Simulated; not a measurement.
# HfNCl (layers cut from the bulk crystal): the gap up the ladder of methods, part 2 of 2

Aim: the gap of HfNCl (layers cut from the bulk crystal) at several levels of theory on one structure, with the time that each takes.

Density functionals, hybrids and G0W0, plane waves, PAW. Known limits of the many-body steps: finite bands, screening cutoff and k mesh; no spin-orbit coupling in G0W0; screening cutoff under 40 eV in some runs; crude mesh.

So far. Step 5 (HSE06 on the 6×6×1 mesh): Over mesh and listed points the gap is 3.378 eV, from k = Γ to k = (0.333, 0.333, 0.000). The least direct gap found is 3.644 eV, at k = (0.333, 0.333, 0.000). HSE06 against PBE: 3.378 − 2.369 = +1.009 eV. Mesh, set of files and cutoff are the same, but the valence top lies at another k point, so this need not be the shift of one pair of states. Step 6 (PBE0 on the 6×6×1 mesh): Over mesh and listed points the gap is 4.105 eV, from k = Γ to k = (0.333, 0.333, 0.000).

In doubt: masses and optical values from hybrid runs of this build are listed as unsure, which bears on the screening that GW takes from such a start.

### 7. G0W0@PBE, 6×6×1 mesh, 470 empty bands, screening to 65 eV, PAW set soft_1 files

G0W0 replaces the xc potential by a self-energy built once from the orbitals of the start. Levels are corrected in the window of bands that the input names, at points of the mesh.

This step: G0W0 on PBE, plane waves, PAW; PAW set soft_1.

input.yaml

```yaml
crystal:
  lattice:
    - [3.5745666342, 0.0, 0.0]
    - [-1.7872833171, 3.0956655128, 0.0]
    - [0.0, 0.0, 35.7]
  atoms:
    - { symbol: Cl, position: [0.6085988833, 0.3914011167, 0.4126051116] }
    - { symbol: Hf, position: [0.9419322167, 0.0580677833, 0.4633982481] }
    - { symbol: "N", position: [0.27526555, 0.72473445, 0.4759285467] }
    - { symbol: "N", position: [0.9419322167, 0.0580677833, 0.5240714533] }
    - { symbol: Hf, position: [0.27526555, 0.72473445, 0.5366017519] }
    - { symbol: Cl, position: [0.6085988833, 0.3914011167, 0.5873948884] }
  periodic: [true, true, false]
kpoints:
  mp_grid: { grid: [6, 6, 1] }
hamiltonian:
  xc: pbe
  pseudopotentials: { kind: paw, paw: { folder: soft_1 } }
scf:
  occupations: { method: fixed }
  convergence: { dr2_threshold: 1.0e-10 }
gw:
  n_empty_bands: 470
  ecut_chi: 65.0
  qp_bands: [v2, c2]
  qp_kpoints: band_edges
  screening: { model: contour_deformation }
```

The run is started by

```console
$ dft run input.yaml --threads 4 --pin off --max-ram 17510MiB --backend cpu --events-out ev --progress --plain --runs-dir out
```

Numbers of over 12 decimals in the logs are rounded to 6 here.

The program printed:

```text
[...]
Crystal: 6 atoms, lattice volume = 395.044 Å³
Basis set: ecut = 420 eV, 7613 PW (Γ)
Bands: 46, of which v1, the nominal top of the filled ones, is band 38 counted from 1 (37 counted from 0)
Symmetry: 12 space group operations
[...]
k-points: 7 of 36
[...]
1    40     -3.0186   -11.4412    -4.4268   -16.9658  0.7962    -1.9032    -1.9210  root
[...]
6    37     -7.9924   -21.6172     3.1828   -17.9081  0.7634    -8.5231    -8.5186  root
     6    38     -6.8752   -22.3422     3.0980   -18.9495  0.7730    -7.1709    -7.1698  root
     6    39     -4.3359   -11.7482    -3.5112   -16.2631  0.8048    -3.3214    -3.3323  root
     6    40     -3.1445   -11.1111    -4.2444   -16.3975  0.7998    -2.0869    -2.1025  root
[key lines of the parts left out:]
SCF converged after 13 iterations
Free energy (F): -34382.333239 eV
Fermi energy:    -6.706746 eV
```

Wall time 3.4 min (4 threads of Arm Neoverse V2, shared host); peak memory 3.3 GiB; 13 min of CPU time.

Numbers from this step:

| Property | Result |
| --- | --- |
| bands summed | 508 |
| plane waves in the screening matrix | 497 |
| G0W0 gap over the corrected points | 3.735 eV |
| k of the valence top | 0, 0, 0 |
| k of the conduction bottom | 0.3333, 0.3333, 0 |
| starting gap on the mesh | 2.371 eV |
| Z at the valence top | 0.7762 |
| Z at the conduction bottom | 0.8048 |
| least direct G0W0 gap over the corrected points | 3.838 eV |

Over all 7 irreducible mesh points the G0W0 gap is 3.735 eV, from k = Γ to k = (0.333, 0.333, 0.000). The PBE gap of this run on the mesh is 2.371 eV. The two states that bound the G0W0 gap lie that far apart at the start, so the correction of the gap is 3.735 − 2.371 = +1.364 eV.

### 8. G0W0@HSE06, 6×6×1 mesh, 218 empty bands, screening to 39 eV, PAW set soft_1 files

This step: G0W0 on HSE06, plane waves, PAW; PAW set soft_1.

Changes to input.yaml since step 7:

```diff
@@ -16,3 +16,3 @@
 hamiltonian:
-  xc: pbe
+  xc: hse06
   pseudopotentials: { kind: paw, paw: { folder: soft_1 } }
@@ -20,6 +20,5 @@
   occupations: { method: fixed }
-  convergence: { dr2_threshold: 1.0e-10 }
 gw:
-  n_empty_bands: 470
-  ecut_chi: 65.0
+  n_empty_bands: 218
+  ecut_chi: 39.0
   qp_bands: [v2, c2]
```

The program printed:

```text
[...]
Crystal: 6 atoms, lattice volume = 395.044 Å³
Basis set: ecut = 420 eV, 7613 PW (Γ)
Bands: 46, of which v1, the nominal top of the filled ones, is band 38 counted from 1 (37 counted from 0)
Symmetry: 12 space group operations
[...]
k-points: 7 of 36
[...]
SCF iter   8: F=-34382.339293 eV  HF=-34382.339482 eV  |F-HF|=1.89e-4  |Δ(HF+E_count)|=   2.68e-4  Δρ=1.73e-4  dr2=2.19e-4  ethr=1.87e-6  ⟨swp⟩=3.0  Hψ=744  notcnv=0
[...]
1    39     -2.5886   -10.5056    -3.6927   -15.2822  0.8346    -1.4938    -1.5047  root
     1    40     -2.5338   -11.0284    -3.8987   -16.0497  0.8307    -1.3989    -1.4113  root
[...]
6    37     -8.9084   -21.5873     3.1314   -18.6829  0.8033    -8.6820    -8.6815  root
     6    38     -7.7026   -22.3239     3.1126   -19.6381  0.8116    -7.2772    -7.2757  root
     6    39     -4.0589   -11.2000    -3.1658   -15.4655  0.8388    -2.9501    -2.9592  root
     6    40     -2.7176   -10.7416    -3.7441   -15.5568  0.8338    -1.6357    -1.6465  root
[key lines of the parts left out:]
Free energy (F): -34384.503743 eV
Fermi energy:    -7.437023 eV
```

Run time: 5.9 min. Hardware: 4 threads; peak memory 9.4 GiB; 22 min of CPU time.

This step gave:

```yaml
bands_summed: 256
plane_waves_in_the_screening_matrix: 211
g0w0_gap_over_the_corrected_points: 4.190 eV
k_of_the_valence_top: 0, 0, 0
k_of_the_conduction_bottom: 0.3333, 0.3333, 0
starting_gap_on_the_mesh: 3.378 eV
z_at_the_valence_top: 0.8150
z_at_the_conduction_bottom: 0.8388
least_direct_g0w0_gap_over_the_corrected_points: 4.317 eV
```

Over 6 of 7 irreducible mesh points the G0W0 gap is 4.190 eV, from k = Γ to k = (0.333, 0.333, 0.000). The HSE06 gap of this run on the mesh is 3.378 eV. The two states that bound the G0W0 gap lie that far apart at the start, so the correction of the gap is 4.190 − 3.378 = +0.812 eV. G0W0@HSE06 against G0W0@PBE with 256 bands (a further run, in the table below): 4.190 − 3.748 = +0.442 eV, with the same mesh, files and cutoffs, and both edges at the same k points.

### 9. Gap and time by level

Each gap is the least one over the points named; times are wall times on shared hosts, not benchmarks. A G0W0 time includes the run's own self-consistent start. Runs with listed points see these and the mesh alone, so an edge that moves elsewhere is missed. Rows marked * are further runs, not shown as steps, whose inputs differ from the G0W0 step on the same start in the columns given; solver thresholds can differ too.

```csv
level,mesh,"files, cutoff","bands summed, screening",points,gap (eV),valence top,conduction bottom,least direct gap (eV),time
PBE,6×6×1,"soft_1 PAW, 420 eV",-,mesh and path,2.369,"(0.050, 0.000, 0.000)","(0.333, 0.333, 0.000)",2.539,5.5 s
PBE+SOC,9×9×1,"soft_1 PAW, 420 eV",-,mesh and path,2.354,"(0.050, 0.000, 0.000)","(0.333, 0.333, 0.000)",2.519,78 s
r2SCAN,9×9×1,"soft_1 PAW, 500 eV",-,mesh and listed points,2.658,Γ,"(0.333, 0.333, 0.000)",2.890,14 s
HSE06,6×6×1,"soft_1 PAW, 420 eV",-,mesh and listed points,3.378,Γ,"(0.333, 0.333, 0.000)",3.644,1.9 min
PBE0,6×6×1,"soft_1 PAW, 420 eV",-,mesh and listed points,4.105,Γ,"(0.333, 0.333, 0.000)",4.385,2 min
G0W0@PBE*,6×6×1,"soft_1 PAW, 420 eV","115, 19.5 eV",all 7 irreducible mesh points,3.993,Γ,"(0.333, 0.333, 0.000)",4.112,29 s
G0W0@PBE*,6×6×1,"soft_1 PAW, 420 eV","256, 39 eV",all 7 irreducible mesh points,3.748,Γ,"(0.333, 0.333, 0.000)",3.829,62 s
G0W0@PBE,6×6×1,"soft_1 PAW, 420 eV","508, 65 eV",all 7 irreducible mesh points,3.735,Γ,"(0.333, 0.333, 0.000)",3.838,3.4 min
G0W0@PBE*,6×6×1,"soft_1 PAW, 420 eV","901, 97.5 eV",all 7 irreducible mesh points,3.800,Γ,"(0.333, 0.333, 0.000)",3.917,15 min
G0W0@PBE*,9×9×1,"soft_1 PAW, 420 eV","256, 39 eV",11 of 12 irreducible mesh points,3.761,Γ,"(0.333, 0.333, 0.000)",3.837,4.5 min
G0W0@PBE*,3×3×1,"soft_1 PAW, 420 eV","256, 39 eV",all 3 irreducible mesh points,3.626,Γ,"(0.333, 0.333, 0.000)",3.763,13 s
G0W0@HSE06,6×6×1,"soft_1 PAW, 420 eV","256, 39 eV",6 of 7 irreducible mesh points,4.190,Γ,"(0.333, 0.333, 0.000)",4.317,5.9 min
```

### 10. What came out

```
PBE, over mesh and path                                         : 2.369 eV
PBE+SOC, over mesh and path                                     : 2.354 eV
r2SCAN, over mesh and listed points                             : 2.658 eV
HSE06, over mesh and listed points                              : 3.378 eV
PBE0, over mesh and listed points                               : 4.105 eV
G0W0@PBE (508 bands, 6×6×1), over all 7 irreducible mesh points : 3.735 eV
G0W0@HSE06, over 6 of 7 irreducible mesh points                 : 4.190 eV
known limits                                                    : finite bands, screening cutoff and k mesh; no spin-orbit coupling in G0W0; screening cutoff under 40 eV in some runs; crude mesh
```

**Reading.** The rows run from 2.354 eV (PBE+SOC) to 4.190 eV (G0W0@HSE06). They differ in mesh, plane-wave cutoff, bands and screening cutoff of G0W0 and the points over which the gap was sought as well as in level, so only pairs that share these are like for like. PBE0 against HSE06: 4.105 − 3.378 = +0.727 eV, with the same mesh, files and cutoff, and both edges at the same k points. G0W0@HSE06 against G0W0@PBE with 256 bands: 4.190 − 3.748 = +0.442 eV, with the same mesh, files and cutoffs, and both edges at the same k points. G0W0@PBE (508 bands, 6×6×1) moves the gap of its own start on the mesh by 3.735 − 2.371 = +1.364 eV, between the same two levels. Over mesh and path, PBE puts the valence top at k = (0.050, 0.000, 0.000), where no G0W0 correction was computed. The G0W0 gap over the whole zone is therefore not known from this run; at its settings it can only be equal to or under the 3.735 eV found, and no correction is carried over from another point. For the start itself the gap is 2.369 eV over mesh and path and 2.371 eV on the mesh of the G0W0 run. G0W0@HSE06 moves the gap of its own start on the mesh by 4.190 − 3.378 = +0.812 eV, between the same two levels. Both edges that HSE06 shows over mesh and listed points lie at k points where levels were corrected. Levels at other points were not corrected, so a lower G0W0 gap elsewhere in the zone is not ruled out. What spin-orbit coupling does to the G0W0 levels was not computed, so no sum with the G0W0 gap is formed. For G0W0@PBE: from 115 bands and 19.5 eV to 901 bands and 97.5 eV the gap moves by 3.800 − 3.993 = −0.193 eV (rung by rung 3.993, 3.748, 3.735, 3.800 eV); bands and screening cutoff rise together, so their parts are not told apart. The gap turns back along the series (3.993, 3.748, 3.735, 3.800 eV), so no line is drawn and the limit is not known. The other G0W0 rows are shown at one basis each (256 bands), so their distance from the limit is not known here. With the 9×9×1 mesh in place of the 6×6×1 mesh and all else as in the G0W0@PBE row with 256 bands, the gap differs by 3.761 − 3.748 = +0.013 eV, and that of the start by 2.371 − 2.371 = +0.000 eV. With the 3×3×1 mesh in place of the 6×6×1 mesh and all else as in the G0W0@PBE row with 256 bands, the gap differs by 3.626 − 3.748 = −0.122 eV, and that of the start by 2.381 − 2.371 = +0.010 eV. The G0W0 runs are scalar-relativistic. G0W0 is shown with one set of atomic data (soft_1 PAW), so the error from the files is not known here. A screening cutoff under 40 eV is crude: G0W0@HSE06 with 256 bands at 39 eV, G0W0@PBE with 115 bands at 19.5 eV and G0W0@PBE with 256 bands at 39 eV. The 3×3×1 mesh is crude for this cell: the images of its supercell lie only 11 Å apart.

[Paths, hosts, dates, memory and timing lines, banners, echoed tables and standing remarks are left out of the program output.]

[Logs are printed without paths, hosts, clocks, repeated set-up lines and the standing remarks that a program may print on its own settings, such as how far it seeks lower states.]

[Runs of the session that timed out or met a known fault of the program may be left out.]

[Cells called generated may have been cut or substituted from an entry of the Crystallography Open Database or the Materials Project.]

[Hosts, paths, dates, database ids (printed as entryN), source tags and the programs' standing remarks are cut or masked in the printed files.]
